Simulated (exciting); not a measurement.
# CuI (Marshite): the I L₃ edge from the Bethe–Salpeter equation, part 2 of 3

Aim: the I L₃ absorption edge of CuI (Marshite) with the electron–hole interaction treated explicitly, and what each term of the kernel does.

exciting sodium; X-ray absorption, core-level Bethe-Salpeter equation, exchange and statically screened direct term, Tamm-Dancoff, all-electron LAPW+lo PBE.

So far. Step 3 (A richer basis for the empty states): Against the first ground state the total energy moves by -10 meV an atom and the gap by -0.01 eV.

The database entry behind the starting cell differs from later determinations by our own check (about 0.15 % long (mineral sample)), so it need not match the best structure at ambient conditions.

## 4. Screening, kernels and BSE for I atom 1

The absorber has 4 Cu at 2.63 Å (tetrahedral, site symmetry -43m).

Input file input.xml:

```
<input>
  <title>CuI</title>
  <structure speciespath="." autormt="false" epslat="1.0e-5">
    <crystal>
      <basevect>0.0000000000 5.7287047458 5.7287047458</basevect>
      <basevect>5.7287047458 0.0000000000 5.7287047458</basevect>
      <basevect>5.7287047458 5.7287047458 0.0000000000</basevect>
    </crystal>
    <species speciesfile="I.xml" rmt="2.300">
      <atom coord="0.0000000000 0.0000000000 0.0000000000"/>
    </species>
    <species speciesfile="Cu.xml" rmt="2.300">
      <atom coord="0.7500000000 0.7500000000 0.7500000000"/>
    </species>
  </structure>
  <groundstate do="skip" xctype="GGA_PBE" ngridk="4 4 4" rgkmax="7" gmaxvr="14" nempty="8" swidth="0.001" maxscl="100" epsengy="1e-5"/>
  <xs xstype="BSE" ngridk="4 4 4" ngridq="4 4 4" vkloff="0.097 0.273 0.493" rgkmax="7" nempty="25" gqmax="3" lmaxapwwf="5" lmaxemat="3" broad="0.05659" tevout="true">
    <energywindow intv="163.982 165.599" points="439"/>
    <screening screentype="full" nempty="45"/>
    <BSE xas="true" xasspecies="1" xasatom="1" xasedge="L3" bsetype="singlet" nstlxas="1 21"/>
    <qpointset>
      <qpoint>0 0 0</qpoint>
    </qpointset>
    <plan>
      <doonly task="xsgeneigvec"/>
      <doonly task="writepmatxs"/>
      <doonly task="scrgeneigvec"/>
      <doonly task="scrwritepmat"/>
      <doonly task="screen"/>
      <doonly task="scrcoulint"/>
    </plan>
  </xs>
</input>
```

Input file input.xml for the exchange start (cutoff and plan only):

```
  gqmax="2"
  <plan>
    <doonly task="exccoulint"/>
  </plan>
```

Input file input.xml for the last start (plan only):

```
  <plan>
    <doonly task="bse"/>
  </plan>
```

Launch:

```console
$ OMP_NUM_THREADS=1 mpirun -n 4 exciting
$ OMP_NUM_THREADS=1 mpirun -n 4 exciting
$ OMP_NUM_THREADS=4 exciting
```

Numbers of over 12 decimals in the logs are rounded to 6 here.

The program printed:

```text
| EXCITING SODIUM started for task xsgeneigvec ( 301)                          =
One-shot GS runs for BSE calculations
One-shot GS runs for k+qmt/2 grids
Info(xsgeneigvec): Generating eigenvectors for Q-point      1
Info(xsgeneigvec): Generation of eigenvectors finished
| EXCITING SODIUM started for task writepmatxs ( 320)                          =
Info(writepmatxs): Momentum matrix elements finished
| EXCITING SODIUM started for task scrgeneigvec ( 401)                         =
One-shot GS runs for BSE calculations
One-shot GS runs for k+qmt/2 grids
Info(xsgeneigvec): Generating eigenvectors for Q-point      1
Using screening GS parameters.
Info(xsgeneigvec): Generation of eigenvectors finished
| EXCITING SODIUM started for task scrwritepmat ( 420)                         =
Info(writepmatxs): Momentum matrix elements finished
Info(scrwritepmat): Momentum matrix elements for screening finished
| EXCITING SODIUM started for task screen ( 430)                               =
Info(screenlauncher): Calculating screening for unshifted q-grid.
Info(screenlauncher): Number of q points:      10
Info(screenlauncher): lowest (partially)  unoccupied state:     18
Info(screenlauncher): highest (partially) occupied state  :     17
Info(screenlauncher): number of occupied states considered:   17
Info(screenlauncher): number of unoccupied states considered:   46
Info(screenlauncher): Starting loop over q-points
Info(screenlauncher): Screening for unshifted q-grid finished
Info(screenlauncher): Screening finished
| EXCITING SODIUM started for task scrcoulint ( 440)                           =
Info(scrcoulintlauncher): Setting up screened Coulomb interaction matrix W.
Info(scrcoulintlauncher): Using momentum transfer vectors from list :   1 to  1
Info(scrcoulintlauncher): Calculating screened Coulomb interaction matrix W
Info(scrcoulintlauncher): Momentum transfer list index: iqmt=  1
Info(scrcoulintlauncher): Momentum transfer: vqmtl=   0.000   0.000   0.000
Info(scrcoulintlauncher): Calculating RR block of W
Info(scrcoulint): Inspecting occupations...
Info(setranges_modxs): Number of non-reduced k-points:       64
Info(setranges_modxs): Number of states considered:       43
Info(setranges_modxs): Number of (partially) occupied states:       36
Info(setranges_modxs): Highest (partially) occupied states:       17
Info(setranges_modxs): Number of (partially) unoccupied states:       26
Info(setranges_modxs): Lowest (partially) unoccupied states:       18
Info(scrcoulint): Selecting transitions...
Info(select_transitions): Inspecting transitions in the  band interval:
  lowest occupied state:   7
  highest occupied state:  10
  lowest unoccupied state:  18
  highest unoccupied state:  38
  Opening gap with a scissor of:      0.000/H      0.000/eV
Info(select_transitions): Number of participating transitions:    5376
Info(scrcoulint): Size of file SCCLI will be about     0.218697 GB
Info(scrcoulint): Using q-grid
Info(scrcoulint): Number of reduced q-points:     10
Info(scrcoulint): Number of non-reduced q-points:     64
Info(scrcoulint): Calculating W(G1,G2,qr) fourier coefficients
Info(scrcoulint): Calculating W matrix elements
Info(scrcoulintlauncher): Screened coulomb interaction finished for iqmt=   1
| EXCITING SODIUM started for task exccoulint ( 441)                           =
Info(exccoulintlauncher): Setting up exchange interaction matrix V.
Info(exccoulintlauncher): Using momentum transfer vectors from list :   1 to  1
Info(exccoulintlauncher):Calculating exchange interaction matrix V
Info(exccoulintlauncher): Momentum transfer list index: iqmt=  1
Info(exccoulintlauncher): Momentum transfer: vqmtl=   0.000   0.000   0.000
Info(exccoulintlauncher): Calculating RR block of V
Info(exccoulint): Inspecting occupations...
Info(setranges_modxs): Number of non-reduced k-points:       64
Info(setranges_modxs): Number of states considered:       43
Info(setranges_modxs): Number of (partially) occupied states:       36
Info(setranges_modxs): Highest (partially) occupied states:       17
Info(setranges_modxs): Number of (partially) unoccupied states:       26
Info(setranges_modxs): Lowest (partially) unoccupied states:       18
Info(exccoulint): Selecting transitions...
Info(select_transitions): Inspecting transitions in the  band interval:
  lowest occupied state:   7
  highest occupied state:  10
  lowest unoccupied state:  18
  highest unoccupied state:  38
  Opening gap with a scissor of:      0.000/H      0.000/eV
Info(select_transitions): Number of participating transitions:    5376
Info(exccoulint): Size of file EXCLI will be about     0.218697 GB
Info(exccoulint): Generating plane wave matrix elements for momentum transfer iqmt=   1
  Timing (in seconds)	   :     297.193
Info(exccoulint): Generating V matrix elements
Info(exccoulint): Zeroing Coulomb potential at G+qmt index:  1
Info(exccoulintlauncher): Exchange interaction finished for iqmt=   1
| EXCITING SODIUM started for task bse ( 445)                                  =
Info(bselauncher): Init time:    0.766071
Info(bselauncher): Setting up and diagonalizing BSE Hamiltonian.
Info(bselauncher): Using momentum transfer vectors from list :   1 to  1
Info(bselauncher): Distributing qmt-points over   1 processes.
Info(bselauncher): BSE type: singlet
Info(bselauncher): Momentum transfer list index: iqmt=  1
Info(bselauncher): Momentum transfer: vqmtl=   0.000   0.000   0.000
Info(bse): Inspecting occupations...
Info(setranges_modxs): Number of non-reduced k-points:       64
Info(setranges_modxs): Number of states considered:       43
Info(setranges_modxs): Number of (partially) occupied states:       36
Info(setranges_modxs): Highest (partially) occupied states:       17
Info(setranges_modxs): Number of (partially) unoccupied states:       26
Info(setranges_modxs): Lowest (partially) unoccupied states:       18
Info(select_transitions): Inspecting transitions in the  band interval:
  lowest occupied state:   7
  highest occupied state:  10
  lowest unoccupied state:  18
  highest unoccupied state:  38
  Opening gap with a scissor of:      0.000/H      0.000/eV
Info(select_transitions): Number of participating transitions:    5376
Info(bse): Selecting transitions...
Info(bse):bsegap (eV):  4474.813956
Info(bse): Assembling BSE matrix
  RR/RA blocks of global BSE-Hamiltonian:
  Size of the Hamiltonian:    5376
  Number of k-points:      64
  Distributing matrix to   1 processes
  Local matrix shape   5376 x  5376
Info(bse): max local RAM needed for BSE matrices ~     0.430664 GB
Info(setup_bse_block): Setting up RR part of hamiltonian
Info(setup_bse_block): Singlet spin state
Info(bse): Diagonalizing RR Hamiltonian (TDA)
Info(bse): Invoking Lapack routine ZHEEVR
      5376 eigen solutions found in the interval:
         i1=       1 i2=    5376
Info(bse): Writing excition energies and oscillator strengths to text file.
Info(makespectrum_dist): Making spectrum using formula for coupling with time reversed AR basis.
Info(makespectrum_dist): Using formalism for vanishing momentum transfer.
Info(writederived): Writing quantities derived from the macroscopic dielectric function.
Info(bselauncher): Spectrum finished for iqmt=  1
Info(bselauncher): All done for BSE type singlet
```

The job ended after 10 min (4 MPI ranks of Arm Neoverse V1, shared host).

Wall time by task: xsgeneigvec 4.7 s, writepmatxs 6.3 s, scrgeneigvec 2.4 s, scrwritepmat 2 s, screen 66 s, scrcoulint 2.5 min, exccoulint 5 min, bse 86 s.

The I L₃ spectrum of I atom 1 (energy from the Kohn–Sham onset, core level to the lowest empty state found on the meshes used, 4474.18 eV; the ground-state mesh sets it, and the shifted mesh has its lowest transition 0.63 eV above it; Im ε scaled to the maximum of the singlet run; cut below the end of the band set):

```csv
E (eV),Im ε
-11.0,0.03
-10.5,0.03
-10.0,0.03
-9.5,0.03
-9.0,0.04
-8.5,0.04
-8.0,0.04
-7.5,0.05
-7.0,0.05
-6.5,0.05
-6.0,0.06
-5.5,0.07
-5.0,0.07
-4.5,0.08
-4.0,0.09
-3.5,0.11
-3.0,0.12
-2.5,0.15
-2.0,0.18
-1.5,0.22
-1.0,0.27
-0.5,0.35
0.0,0.45
0.5,0.55
1.0,0.64
1.5,0.70
2.0,0.74
2.5,0.77
3.0,0.80
3.5,0.81
4.0,0.80
4.5,0.79
5.0,0.78
5.5,0.78
6.0,0.80
6.5,0.83
7.0,0.85
7.5,0.87
8.0,0.89
8.5,0.93
9.0,0.96
9.5,0.99
10.0,1.00
10.5,0.99
11.0,0.97
11.5,0.94
12.0,0.92
12.5,0.91
13.0,0.90
13.5,0.88
14.0,0.85
14.5,0.80
15.0,0.76
15.5,0.73
16.0,0.71
16.5,0.70
17.0,0.70
17.5,0.70
18.0,0.71
18.5,0.71
19.0,0.69
```

Maxima (height): 3.5 eV (0.81) and 10.0 eV (1.00).

The Hamiltonian has 5376 rows. The lowest groups of eigenvalues and the brightest ones, on the scale above (the program counts from the shifted mesh's onset, 0.63 eV higher). Core spinors bring spin-forbidden partners, so dark means forbidden by spin or by symmetry, and the shifted mesh splits states that symmetry would keep together:

```csv
energy (eV),states within 10 meV,relative strength
0.073,4,0.54
0.472,4,0.35
0.659,4,0.65
0.762,4,0.36
0.825,4,0.69
0.857,4,1.00
1.295,8,0.59
1.448,4,0.48
10.050,4,0.63
```

## 5. Independent particles

input.xml, as its differences from that of step 4:

```diff
@@ -19,3 +19,3 @@
     <screening screentype="full" nempty="45"/>
-    <BSE xas="true" xasspecies="1" xasatom="1" xasedge="L3" bsetype="singlet" nstlxas="1 21"/>
+    <BSE xas="true" xasspecies="1" xasatom="1" xasedge="L3" bsetype="IP" nstlxas="1 21"/>
     <qpointset>
@@ -24,8 +24,3 @@
     <plan>
-      <doonly task="xsgeneigvec"/>
-      <doonly task="writepmatxs"/>
-      <doonly task="scrgeneigvec"/>
-      <doonly task="scrwritepmat"/>
-      <doonly task="screen"/>
-      <doonly task="scrcoulint"/>
+      <doonly task="bse"/>
     </plan>
```

Launch:

```console
$ OMP_NUM_THREADS=4 exciting
```

The program printed:

```text
| EXCITING SODIUM started for task bse ( 445)                                  =
Info(bselauncher): Init time:    0.773082
Info(bselauncher): Setting up and diagonalizing BSE Hamiltonian.
Info(bselauncher): Using momentum transfer vectors from list :   1 to  1
Info(bselauncher): Distributing qmt-points over   1 processes.
Info(bselauncher): BSE type: IP
Info(bselauncher): Momentum transfer list index: iqmt=  1
Info(bselauncher): Momentum transfer: vqmtl=   0.000   0.000   0.000
Info(bse): Inspecting occupations...
Info(setranges_modxs): Number of non-reduced k-points:       64
[...]
highest unoccupied state:  38
  Opening gap with a scissor of:      0.000/H      0.000/eV
Info(select_transitions): Number of participating transitions:    5376
Info(bse): Selecting transitions...
Info(bse):bsegap (eV):  4474.813956
Info(bse): IP requested, nothing much to do
Info(bse): Writing excition energies and oscillator strengths to text file.
Info(makespectrum_dist): Making spectrum using formula for coupling with time reversed AR basis.
Info(makespectrum_dist): Using formalism for vanishing momentum transfer.
Info(writederived): Writing quantities derived from the macroscopic dielectric function.
Info(bselauncher): Spectrum finished for iqmt=  1
Info(bselauncher): All done for BSE type IP
```

Run time: 1.5 s. Hardware: 4 threads.

Maxima (height): 14.3 eV (1.00). Against the singlet run the r.m.s. difference is 26 %. Moving the earlier curve by +2.9 eV leaves 11 %. The highest maximum lies at 14.3 eV (1.00), against 10.0 eV (1.00).

## 6. Exchange alone

input.xml, as its differences from that of step 5:

```diff
@@ -19,3 +19,3 @@
     <screening screentype="full" nempty="45"/>
-    <BSE xas="true" xasspecies="1" xasatom="1" xasedge="L3" bsetype="IP" nstlxas="1 21"/>
+    <BSE xas="true" xasspecies="1" xasatom="1" xasedge="L3" bsetype="RPA" nstlxas="1 21"/>
     <qpointset>
```

Launch:

```console
$ OMP_NUM_THREADS=4 exciting
```

The program printed:

```text
| EXCITING SODIUM started for task bse ( 445)                                  =
Info(bselauncher): Init time:    0.768363
Info(bselauncher): Setting up and diagonalizing BSE Hamiltonian.
Info(bselauncher): Using momentum transfer vectors from list :   1 to  1
Info(bselauncher): Distributing qmt-points over   1 processes.
Info(bselauncher): BSE type: RPA
Info(bselauncher): Momentum transfer list index: iqmt=  1
Info(bselauncher): Momentum transfer: vqmtl=   0.000   0.000   0.000
Info(bse): Inspecting occupations...
Info(setranges_modxs): Number of non-reduced k-points:       64
[...]
Info(setup_bse_block): Setting up RR part of hamiltonian
Info(setup_bse_block): Using RPA approximation
Info(bse): Diagonalizing RR Hamiltonian (TDA)
Info(bse): Invoking Lapack routine ZHEEVR
      5376 eigen solutions found in the interval:
         i1=       1 i2=    5376
Info(bse): Writing excition energies and oscillator strengths to text file.
Info(makespectrum_dist): Making spectrum using formula for coupling with time reversed AR basis.
Info(makespectrum_dist): Using formalism for vanishing momentum transfer.
Info(writederived): Writing quantities derived from the macroscopic dielectric function.
Info(bselauncher): Spectrum finished for iqmt=  1
Info(bselauncher): All done for BSE type RPA
```

Elapsed: 86 s, on 4 threads.

Maxima (height): 14.3 eV (1.00). The spectrum is that of the independent-particle run within 1 %.

## 7. Direct term alone

input.xml, as its differences from that of step 6:

```diff
@@ -19,3 +19,3 @@
     <screening screentype="full" nempty="45"/>
-    <BSE xas="true" xasspecies="1" xasatom="1" xasedge="L3" bsetype="RPA" nstlxas="1 21"/>
+    <BSE xas="true" xasspecies="1" xasatom="1" xasedge="L3" bsetype="triplet" nstlxas="1 21"/>
     <qpointset>
```

Launch:

```console
$ OMP_NUM_THREADS=4 exciting
```

The program printed:

```text
| EXCITING SODIUM started for task bse ( 445)                                  =
Info(bselauncher): Init time:    0.774279
Info(bselauncher): Setting up and diagonalizing BSE Hamiltonian.
Info(bselauncher): Using momentum transfer vectors from list :   1 to  1
Info(bselauncher): Distributing qmt-points over   1 processes.
Info(bselauncher): BSE type: triplet
Info(bselauncher): Momentum transfer list index: iqmt=  1
Info(bselauncher): Momentum transfer: vqmtl=   0.000   0.000   0.000
Info(bse): Inspecting occupations...
[...]
Info(setup_bse_block): Setting up RR part of hamiltonian
Info(setup_bse_block): Triplet spin state
Info(bse): Diagonalizing RR Hamiltonian (TDA)
Info(bse): Invoking Lapack routine ZHEEVR
      5376 eigen solutions found in the interval:
         i1=       1 i2=    5376
Info(bse): Writing excition energies and oscillator strengths to text file.
Info(makespectrum_dist): Making spectrum using formula for coupling with time reversed AR basis.
Info(makespectrum_dist): Using formalism for vanishing momentum transfer.
Info(writederived): Writing quantities derived from the macroscopic dielectric function.
Info(bselauncher): Spectrum finished for iqmt=  1
Info(bselauncher): All done for BSE type triplet
```

It took 90 s on 4 threads.

Maxima (height): 3.5 eV (0.81) and 10.0 eV (1.00). The spectrum is that of the singlet run within 1 %.

## 8. Local-field cutoff

Changed against the first singlet run: cutoff of the screened term (bohr⁻¹) from 3 to 4.

input.xml, as its differences from that of step 7:

```diff
@@ -16,6 +16,6 @@
   <groundstate do="skip" xctype="GGA_PBE" ngridk="4 4 4" rgkmax="7" gmaxvr="14" nempty="8" swidth="0.001" maxscl="100" epsengy="1e-5"/>
-  <xs xstype="BSE" ngridk="4 4 4" ngridq="4 4 4" vkloff="0.097 0.273 0.493" rgkmax="7" nempty="25" gqmax="3" lmaxapwwf="5" lmaxemat="3" broad="0.05659" tevout="true">
+  <xs xstype="BSE" ngridk="4 4 4" ngridq="4 4 4" vkloff="0.097 0.273 0.493" rgkmax="7" nempty="25" gqmax="4" lmaxapwwf="5" lmaxemat="3" broad="0.05659" tevout="true">
     <energywindow intv="163.982 165.599" points="439"/>
     <screening screentype="full" nempty="45"/>
-    <BSE xas="true" xasspecies="1" xasatom="1" xasedge="L3" bsetype="triplet" nstlxas="1 21"/>
+    <BSE xas="true" xasspecies="1" xasatom="1" xasedge="L3" bsetype="singlet" nstlxas="1 21"/>
     <qpointset>
@@ -24,3 +24,5 @@
     <plan>
-      <doonly task="bse"/>
+      <doonly task="xsgeneigvec"/>
+      <doonly task="screen"/>
+      <doonly task="scrcoulint"/>
     </plan>
```

Input file input.xml for the exchange start (cutoff and plan only):

```
  gqmax="2"
  <plan>
    <doonly task="exccoulint"/>
  </plan>
```

Input file input.xml for the last start (plan only):

```
  <plan>
    <doonly task="bse"/>
  </plan>
```

Launch:

```console
$ OMP_NUM_THREADS=1 mpirun -n 4 exciting
$ OMP_NUM_THREADS=1 mpirun -n 4 exciting
$ OMP_NUM_THREADS=4 exciting
```

The program printed:

```text
| EXCITING SODIUM started for task xsgeneigvec ( 301)                          =
One-shot GS runs for BSE calculations
One-shot GS runs for k+qmt/2 grids
Info(xsgeneigvec): Generating eigenvectors for Q-point      1
Info(xsgeneigvec): Generation of eigenvectors finished
| EXCITING SODIUM started for task screen ( 430)                               =
Info(screenlauncher): Calculating screening for unshifted q-grid.
Info(screenlauncher): Number of q points:      10
Info(screenlauncher): lowest (partially)  unoccupied state:     18
[...]
Info(setup_bse_block): Setting up RR part of hamiltonian
Info(setup_bse_block): Singlet spin state
Info(bse): Diagonalizing RR Hamiltonian (TDA)
Info(bse): Invoking Lapack routine ZHEEVR
      5376 eigen solutions found in the interval:
         i1=       1 i2=    5376
Info(bse): Writing excition energies and oscillator strengths to text file.
Info(makespectrum_dist): Making spectrum using formula for coupling with time reversed AR basis.
Info(makespectrum_dist): Using formalism for vanishing momentum transfer.
Info(writederived): Writing quantities derived from the macroscopic dielectric function.
Info(bselauncher): Spectrum finished for iqmt=  1
Info(bselauncher): All done for BSE type singlet
```

Elapsed: 14 min, on 4 MPI ranks.

Against the singlet run the r.m.s. difference is 3 %. The first bright state moves from 0.07 to 0.10 eV. 

```
E (eV)  first run  this run
 -11.0       0.03      0.03
 -10.0       0.03      0.03
  -9.0       0.04      0.04
  -8.0       0.04      0.04
  -7.0       0.05      0.05
  -6.0       0.06      0.06
  -5.0       0.07      0.07
  -4.0       0.09      0.10
  -3.0       0.12      0.13
  -2.0       0.18      0.18
  -1.0       0.27      0.28
   0.0       0.45      0.47
   1.0       0.64      0.67
   2.0       0.74      0.77
   3.0       0.80      0.83
   4.0       0.80      0.83
   5.0       0.78      0.80
   6.0       0.80      0.83
   7.0       0.85      0.87
   8.0       0.89      0.91
   9.0       0.96      0.98
  10.0       1.00      1.01
  11.0       0.97      0.96
  12.0       0.92      0.91
  13.0       0.90      0.89
  14.0       0.85      0.83
  15.0       0.76      0.74
  16.0       0.71      0.69
  17.0       0.70      0.68
  18.0       0.71      0.69
  19.0       0.69      0.67
```

(Continued in part 3 of 3.)

[Banner, clock and machine lines of the logs are left out without a mark of their own.]

[Logs are printed without paths, hosts, clocks, repeated set-up lines and the standing remarks that a program may print on its own settings, such as how far it seeks lower states.]

[Hosts, paths, dates, database ids (printed as entryN), source tags and the programs' standing remarks are cut or masked in the printed files.]
